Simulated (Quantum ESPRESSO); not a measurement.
# NaF (Fm-3m): phonons against volume, part 2 of 9

Aim: how the vibrations of NaF shift with volume, and the expansion that follows.

Experimental results on record:
- volume expansion coefficient 95.1 1e-6/K and heat capacity C_P per formula unit 46.9 J/mol/K near room temperature (given in “High-Throughput Prediction of Finite-Temperature Properties using the Quasi-Harmonic Approximation”, 2016, arXiv:1603.06924)
- volume expansion coefficient 102.6 1e-6/K near room temperature (given in “Descriptors for thermal expansion in solids”, 2017, arXiv:1701.03966)

Quantum ESPRESSO 7.5; DFT PBE+D3(BJ), scalar-relativistic, plane waves, GBRV ultrasoft pseudopotentials.

So far. Step 2 (A first coarse run): The start is under 0.14 GPa at this level and looks like an insulator or semiconductor on this mesh.

### Step 3. Finding the static equilibrium

Phonons are second derivatives about a minimum, so cell and atoms are relaxed first, inside the symmetry of the start.

relax.in

```
&CONTROL
  calculation   = 'vc-relax'
  prefix        = 'x'
  outdir        = './tmp'
  pseudo_dir    = './pseudo'
  tprnfor       = .true.
  tstress       = .true.
  forc_conv_thr = 2.0d-05
  etot_conv_thr = 1.0d-07
  nstep         = 40
/
&SYSTEM
  ibrav           = 0
  nat             = 2
  ntyp            = 2
  ecutwfc         = 45.0
  ecutrho         = 270.0
  occupations     = 'fixed'
  nbnd            = 10
  vdw_corr        = 'grimme-d3'
  dftd3_version   = 4
  dftd3_threebody = .false.
/
&ELECTRONS
  conv_thr         = 1.0d-11
  mixing_beta      = 0.7
  electron_maxstep = 100
/
&IONS
/
&CELL
  press_conv_thr = 0.1
/
ATOMIC_SPECIES
 Na     22.9898  Na.upf
 F      18.9984  F.upf
CELL_PARAMETERS angstrom
     0.000000000    2.320000000    2.320000000
     2.320000000    0.000000000    2.320000000
     2.320000000    2.320000000    0.000000000
ATOMIC_POSITIONS crystal
 Na     0.000000000   0.000000000   0.000000000
 F      0.500000000   0.500000000   0.500000000
K_POINTS automatic
 8 8 8 0 0 0
```

The run is started by

```
$ OMP_NUM_THREADS=1 mpirun -n 8 pw.x -nk 8 -in relax.in > relax.out
```

The log of the run:

```text
[banner, memory and clock lines left out]
Program PWSCF v.7.5

     Message from routine setup:
     using ibrav=0 with symmetry is DISCOURAGED, use correct ibrav instead

     G-vector sticks info

     bravais-lattice index     =            0
     lattice parameter (alat)  =       6.2001  a.u.
     unit-cell volume          =     168.5352 (a.u.)^3
     number of atoms/cell      =            2
     number of atomic types    =            2
     number of electrons       =        16.00
     number of Kohn-Sham states=           10
     kinetic-energy cutoff     =      45.0000  Ry
     charge density cutoff     =     270.0000  Ry
     scf convergence threshold =      1.0E-11
     mixing beta               =       0.7000
     number of iterations used =            8  plain     mixing
     energy convergence thresh.=      1.0E-07
     force convergence thresh. =      2.0E-05
     press convergence thresh. =      1.0E-01
     Exchange-correlation=  SLA  PW   PBX  PBC
                           (   1   4   3   4   0   0   0)
     nstep                     =           40

     celldm(1)=   6.200145  celldm(2)=   0.000000  celldm(3)=   0.000000
     celldm(4)=   0.000000  celldm(5)=   0.000000  celldm(6)=   0.000000

     crystal axes: (cart. coord. in units of alat)
               a(1) = (   0.000000   0.707107   0.707107 )
               a(2) = (   0.707107   0.000000   0.707107 )
               a(3) = (   0.707107   0.707107   0.000000 )

     reciprocal axes: (cart. coord. in units 2 pi/alat)
               b(1) = ( -0.707107  0.707107  0.707107 )
               b(2) = (  0.707107 -0.707107  0.707107 )
               b(3) = (  0.707107  0.707107 -0.707107 )

     PseudoPot. # 1 for Na read from file:
     ./pseudo/Na.upf
     Pseudo is Ultrasoft, Zval =  9.0
     Using radial grid of  819 points,  5 beta functions with:
                l(1) =   0
                l(2) =   0
                l(3) =   1
                l(4) =   1
                l(5) =   2
     Q(r) pseudized with  8 coefficients,  rinner =    1.250   1.250   1.250
                                                       1.250   1.250

     PseudoPot. # 2 for F  read from file:
     ./pseudo/F.upf
     Pseudo is Ultrasoft, Zval =  7.0
     Using radial grid of  799 points,  4 beta functions with:
                l(1) =   0
                l(2) =   0
                l(3) =   1
                l(4) =   1
     Q(r) pseudized with  8 coefficients,  rinner =    0.950   0.950   0.950

     atomic species   valence    mass     pseudopotential
     Na                9.00    22.98980     Na( 1.00)
     F                 7.00    18.99840     F ( 1.00)

     48 Sym. Ops., with inversion, found

   Cartesian axes

     site n.     atom                  positions (alat units)
         1        Na     tau(   1) = (   0.0000000   0.0000000   0.0000000  )
         2        F      tau(   2) = (   0.7071068   0.7071068   0.7071068  )

     DFT-D3 Dispersion Correction (no 3-body):
       Reference C6 values for interpolation:

         atom   Coordination number   C6
         F          0.000            19.38
         F          0.998            14.27
         Na         0.000          3216.06
         Na         0.968           372.21

       Values used:

         atom   Coordination number  R0_AB[au]  C6      C8
         Na        16.905            3.504    372.21  48432.19
         F          5.713            2.173     14.27    244.15

         Molecular C6 ( Ry / a.u.^6 ) =       486.30

     number of k points=    29
                       cart. coord. in units 2pi/alat
        k(    1) = (   0.0000000   0.0000000   0.0000000), wk =   0.0039062
        k(    2) = (   0.0883883   0.0883883  -0.0883883), wk =   0.0312500
        k(    3) = (   0.1767767   0.1767767  -0.1767767), wk =   0.0312500
        k(    4) = (   0.2651650   0.2651650  -0.2651650), wk =   0.0312500
        k(    5) = (  -0.3535534  -0.3535534   0.3535534), wk =   0.0156250
        k(    6) = (   0.1767767   0.0000000   0.0000000), wk =   0.0234375
        k(    7) = (   0.2651650   0.0883883  -0.0883883), wk =   0.0937500
        k(    8) = (   0.3535534   0.1767767  -0.1767767), wk =   0.0937500
        k(    9) = (  -0.2651650  -0.4419417   0.4419417), wk =   0.0937500
        k(   10) = (  -0.1767767  -0.3535534   0.3535534), wk =   0.0937500
        k(   11) = (  -0.0883883  -0.2651650   0.2651650), wk =   0.0937500
        k(   12) = (   0.0000000  -0.1767767   0.1767767), wk =   0.0468750
        k(   13) = (   0.3535534   0.0000000   0.0000000), wk =   0.0234375
        k(   14) = (   0.4419417   0.0883883  -0.0883883), wk =   0.0937500
        k(   15) = (  -0.1767767  -0.5303301   0.5303301), wk =   0.0937500
        k(   16) = (  -0.0883883  -0.4419417   0.4419417), wk =   0.0937500
[...]
Dense  grid:    12627 G-vectors     FFT dimensions: (  36,  36,  36)

     Smooth grid:     6855 G-vectors     FFT dimensions: (  27,  27,  27)

     Initial potential from superposition of free atoms

     starting charge      15.9937, renormalised to      16.0000
     Starting wfcs are    9 randomized atomic wfcs +    1 random wfcs

     per-process dynamical memory:    23.0 Mb

     Self-consistent Calculation

     iteration #  1     ecut=    45.00 Ry     beta= 0.70
     Davidson diagonalization with overlap
     ethr =  1.00E-02,  avg # of iterations =  4.4

     total energy              =    -144.13164986 Ry
     estimated scf accuracy    <       0.21754401 Ry

     iteration #  2     ecut=    45.00 Ry     beta= 0.70
     Davidson diagonalization with overlap
     ethr =  1.36E-03,  avg # of iterations =  2.0

     total energy              =    -144.17925064 Ry
     estimated scf accuracy    <       0.23581575 Ry

     iteration #  3     ecut=    45.00 Ry     beta= 0.70
     Davidson diagonalization with overlap
     ethr =  1.36E-03,  avg # of iterations =  2.0

     total energy              =    -144.22705288 Ry
     estimated scf accuracy    <       0.00156632 Ry

     iteration #  4     ecut=    45.00 Ry     beta= 0.70
     Davidson diagonalization with overlap
     ethr =  9.79E-06,  avg # of iterations =  2.9

     total energy              =    -144.22729186 Ry
     estimated scf accuracy    <       0.00003477 Ry

     iteration #  5     ecut=    45.00 Ry     beta= 0.70
     Davidson diagonalization with overlap
     ethr =  2.17E-07,  avg # of iterations =  2.0

     total energy              =    -144.22729520 Ry
     estimated scf accuracy    <       0.00000229 Ry

     iteration #  6     ecut=    45.00 Ry     beta= 0.70
     Davidson diagonalization with overlap
[...]
l(1) =   0
                l(2) =   0
                l(3) =   1
                l(4) =   1
     Q(r) pseudized with  8 coefficients,  rinner =    0.950   0.950   0.950

     atomic species   valence    mass     pseudopotential
     Na                9.00    22.98980     Na( 1.00)
     F                 7.00    18.99840     F ( 1.00)

     48 Sym. Ops., with inversion, found

   Cartesian axes

     site n.     atom                  positions (alat units)
         1        Na     tau(   1) = (   0.0000000   0.0000000   0.0000000  )
         2        F      tau(   2) = (   0.7076882   0.7076882   0.7076882  )

     DFT-D3 Dispersion Correction (no 3-body):
       Reference C6 values for interpolation:

         atom   Coordination number   C6
         F          0.000            19.38
         F          0.998            14.27
         Na         0.000          3216.06
         Na         0.968           372.21

       Values used:

         atom   Coordination number  R0_AB[au]  C6      C8
         Na        16.880            3.504    372.21  48432.19
         F          5.708            2.173     14.27    244.15

         Molecular C6 ( Ry / a.u.^6 ) =       486.30

     number of k points=    29
                       cart. coord. in units 2pi/alat
[...]
k(   22) = (   0.3532629   0.1766315   0.0000000), wk =   0.0937500
        k(   23) = (  -0.2649472  -0.4415787   0.6182101), wk =   0.1875000
        k(   24) = (  -0.1766315  -0.3532629   0.5298944), wk =   0.0937500
        k(   25) = (  -0.1766315  -0.5298944   0.7065259), wk =   0.0937500
        k(   26) = (  -0.0883157  -0.4415787   0.6182101), wk =   0.1875000
        k(   27) = (  -0.0000000  -0.3532629   0.5298944), wk =   0.0937500
        k(   28) = (  -0.7065259   0.1766315  -0.0000000), wk =   0.0468750
        k(   29) = (  -0.7065259   0.3532629   0.0000000), wk =   0.0234375

     Dense  grid:    12627 G-vectors     FFT dimensions: (  36,  36,  36)

     Smooth grid:     6855 G-vectors     FFT dimensions: (  27,  27,  27)

     Initial potential from superposition of free atoms

     starting charge      15.9937, renormalised to      16.0000
     Starting wfcs are    9 randomized atomic wfcs +    1 random wfcs

     per-process dynamical memory:    24.0 Mb

     Self-consistent Calculation

[...]
total energy              =    -144.22706234 Ry
[...]
iteration #  4     ecut=    45.00 Ry     beta= 0.70
     Davidson diagonalization with overlap
     ethr =  9.80E-06,  avg # of iterations =  2.0

     total energy              =    -144.22729588 Ry
     estimated scf accuracy    <       0.00002824 Ry

     iteration #  5     ecut=    45.00 Ry     beta= 0.70
     Davidson diagonalization with overlap
     ethr =  1.76E-07,  avg # of iterations =  1.8

     total energy              =    -144.22729810 Ry
     estimated scf accuracy    <       0.00000176 Ry

     iteration #  6     ecut=    45.00 Ry     beta= 0.70
     Davidson diagonalization with overlap
     ethr =  1.10E-08,  avg # of iterations =  2.0

     total energy              =    -144.22729833 Ry
     estimated scf accuracy    <       0.00000027 Ry

     iteration #  7     ecut=    45.00 Ry     beta= 0.70
     Davidson diagonalization with overlap
     ethr =  1.70E-09,  avg # of iterations =  2.0

     total energy              =    -144.22729836 Ry
     estimated scf accuracy    <          2.6E-09 Ry

     iteration #  8     ecut=    45.00 Ry     beta= 0.70
     Davidson diagonalization with overlap
     ethr =  1.60E-11,  avg # of iterations =  2.0

     total energy              =    -144.22729836 Ry
     estimated scf accuracy    <          1.4E-09 Ry

     iteration #  9     ecut=    45.00 Ry     beta= 0.70
     Davidson diagonalization with overlap
     ethr =  8.51E-12,  avg # of iterations =  2.0

     total energy              =    -144.22729836 Ry
     estimated scf accuracy    <          7.3E-12 Ry

     iteration # 10     ecut=    45.00 Ry     beta= 0.70
     Davidson diagonalization with overlap
     ethr =  1.00E-13,  avg # of iterations =  2.0

     total energy              =    -144.22729836 Ry
     estimated scf accuracy    <          6.2E-13 Ry

     iteration # 11     ecut=    45.00 Ry     beta= 0.70
     Davidson diagonalization with overlap
     ethr =  1.00E-13,  avg # of iterations =  1.0

     End of self-consistent calculation

          k = 0.0000 0.0000 0.0000 (   869 PWs)   bands (ev):

[...]
k = 0.1766 0.1766-0.1766 (   878 PWs)   bands (ev):

[...]
k = 0.2649 0.2649-0.2649 (   863 PWs)   bands (ev):

[...]
k = 0.1766 0.0000-0.0000 (   881 PWs)   bands (ev):

[...]
k = 0.2649 0.0883-0.0883 (   864 PWs)   bands (ev):

[...]
k = 0.3533 0.1766-0.1766 (   862 PWs)   bands (ev):

[...]
k = 0.3533 0.0000-0.0000 (   849 PWs)   bands (ev):

[...]
k = 0.4416 0.0883-0.0883 (   857 PWs)   bands (ev):

[...]
k = 0.5299 0.0000-0.0000 (   858 PWs)   bands (ev):

[...]
k =-0.0883-0.6182 0.6182 (   854 PWs)   bands (ev):

[...]
k =-0.0000-0.5299 0.5299 (   858 PWs)   bands (ev):

[...]
k =-0.7065-0.0000 0.0000 (   846 PWs)   bands (ev):

[...]
k = 0.3533 0.1766 0.0000 (   853 PWs)   bands (ev):

   -46.3584 -18.8450 -18.2758 -18.2544 -17.7023  -0.2759   0.4305   0.5375
     9.8890  15.3177

          k =-0.2649-0.4416 0.6182 (   859 PWs)   bands (ev):

   -46.3548 -18.8885 -18.2903 -18.2637 -17.6227  -0.4779   0.2509   0.4512
    11.3636  14.3126

          k =-0.1766-0.3533 0.5299 (   848 PWs)   bands (ev):

   -46.3534 -18.9045 -18.2934 -18.2706 -17.5917  -0.5494   0.1737   0.4129
    12.5005  13.4209

          k =-0.1766-0.5299 0.7065 (   863 PWs)   bands (ev):

   -46.3534 -18.7231 -18.2959 -18.2924 -17.7841  -0.4240   0.2664   0.3610
    11.9455  14.3458

          k =-0.0883-0.4416 0.6182 (   859 PWs)   bands (ev):

   -46.3520 -18.7291 -18.3285 -18.2972 -17.7360  -0.3313   0.0166   0.3126
    13.3014  13.8248

          k =-0.0000-0.3533 0.5299 (   858 PWs)   bands (ev):

   -46.3525 -18.8037 -18.3240 -18.2821 -17.6684  -0.3243  -0.0327   0.3600
    12.7106  14.1159

          k =-0.7065 0.1766-0.0000 (   860 PWs)   bands (ev):

   -46.3514 -18.5498 -18.3642 -18.3043 -17.8952  -0.4084   0.2019   0.2630
    13.8800  14.0080

          k =-0.7065 0.3533 0.0000 (   876 PWs)   bands (ev):

   -46.3514 -18.6734 -18.3341 -18.3341 -17.7547  -0.1194  -0.1194   0.1810
    13.9376  13.9376

     highest occupied, lowest unoccupied level (ev):     0.7507    7.0113

!    total energy              =    -144.22729836 Ry
     estimated scf accuracy    <          8.1E-14 Ry

     The total energy is the sum of the following terms:
     one-electron contribution =     -87.03130473 Ry
     hartree contribution      =      50.27628386 Ry
     xc contribution           =     -23.88072628 Ry
     ewald contribution        =     -83.56619823 Ry
     DFT-D3 Dispersion         =      -0.02535297 Ry

     convergence has been achieved in  11 iterations

     Forces acting on atoms (cartesian axes, Ry/au):

     atom    1 type  1   force =    -0.00000000    0.00000000   -0.00000000
     atom    2 type  2   force =     0.00000000    0.00000000    0.00000000

     Total force =     0.000000     Total SCF correction =     0.000000

     Computing stress (Cartesian axis) and pressure

          total   stress  (Ry/bohr**3)                   (kbar)     P=        0.03
   0.00000019  -0.00000000  -0.00000000            0.03       -0.00       -0.00
  -0.00000000   0.00000019   0.00000000           -0.00        0.03        0.00
  -0.00000000   0.00000000   0.00000019           -0.00        0.00        0.03

     XML data file, charge density, pseudopotentials, collected wavefunctions
```

Wall time 5.3 s (8 MPI ranks of Arm Neoverse V1, shared host); 42 s of CPU time.

Little changed from the start: no atom moved by 0.005 Å and no cell edge by 0.1 %.

Numbers from this step:

```yaml
volume_per_atom: 12.52 Å³
pressure: 0.003000 GPa
gap_on_the_k_mesh: 6.261 eV
```

After the last step pw.x solved the final cell once more on a basis chosen for it, which moves the energy without moving the atoms.

(Continued in part 3 of 9.)

[Logs are printed without paths, hosts, clocks, repeated set-up lines and the standing remarks that a program may print on its own settings, such as how far it seeks lower states.]

[Hosts, paths, dates, database ids (printed as entryN), source tags and the programs' standing remarks are cut or masked in the printed files.]

[A step with changed settings may run another functional than the one named; its input shows which.]

[Of the runs on displaced cells, only some may be shown.]
